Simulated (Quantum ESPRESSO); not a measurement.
**ZrO2 [001], tetragonal: the electronic dielectric constant against strain along c**

How does ε∞, from linear response (ph.x, fixed occupations, ions clamped), follow the strain along c? The symmetry of the cell is held, so distortions that would lower it, which this phase may prefer, aren't tested.

Calculated with Quantum ESPRESSO 7.5, PBEsol, GBRV 1.5 ultrasoft potentials, cutoff 680 eV, Fermi–Dirac smearing 0.02 eV, k-mesh 8×8×6, no spin polarisation, no spin-orbit coupling.

```csv
strain along c (%),V (Å³/atom),ε_xx,ε_yy,ε_zz,mean,gap (eV)
−3,10.826,5.867,5.867,5.254,5.663,3.659
−2,10.910,5.837,5.837,5.228,5.634,3.787
−1,10.994,5.809,5.809,5.202,5.606,3.901
0,11.080,5.782,5.782,5.175,5.580,4.005
1,11.168,5.756,5.756,5.148,5.554,4.064
3,11.344,5.708,5.708,5.093,5.503,4.123
```

**Question.** Give the mean ε∞ and the long-wavelength refractive index at x = 2, a row left out above (x is the first column).

Least squares with ε = e0 + e1 x + e2 x² gives e0 = 5.5797, e1 = −0.026571 and e2 = 0.0003571. At x = 2 this is 5.528, so n = √ε = 2.351 as an average over directions. The run itself gives 5.528, so the estimate misses by 0.000, a rounding's worth.

Along the table the mean ε∞ rises wherever the smallest gap falls, which need not be its cause. Semilocal functionals tend to give ε∞ too large, the k-mesh wasn't converged for it (a zone-centred mesh of this size overestimates it where the gap is small), and polar lattice vibrations add to the static constant, which isn't calculated here.

Wall times in the study that this comes from, which may hold more runs than are used here (Quantum ESPRESSO's pw.x, PBEsol, ZrO2, 6 atoms, k-mesh 8×8×6, cutoff 680.3 eV), all on 8 MPI ranks of Arm Neoverse V1, shared host:

| run | runs | wall time |
| --- | --- | --- |
| cell relaxation | 1 | 34 s |
| cell relaxation, bands at fixed density and linear response | 7 | 3.4 to 4.6 min each |

[Logs are printed without paths, hosts, clocks, repeated set-up lines and the standing remarks that a program may print on its own settings, such as how far it seeks lower states.]
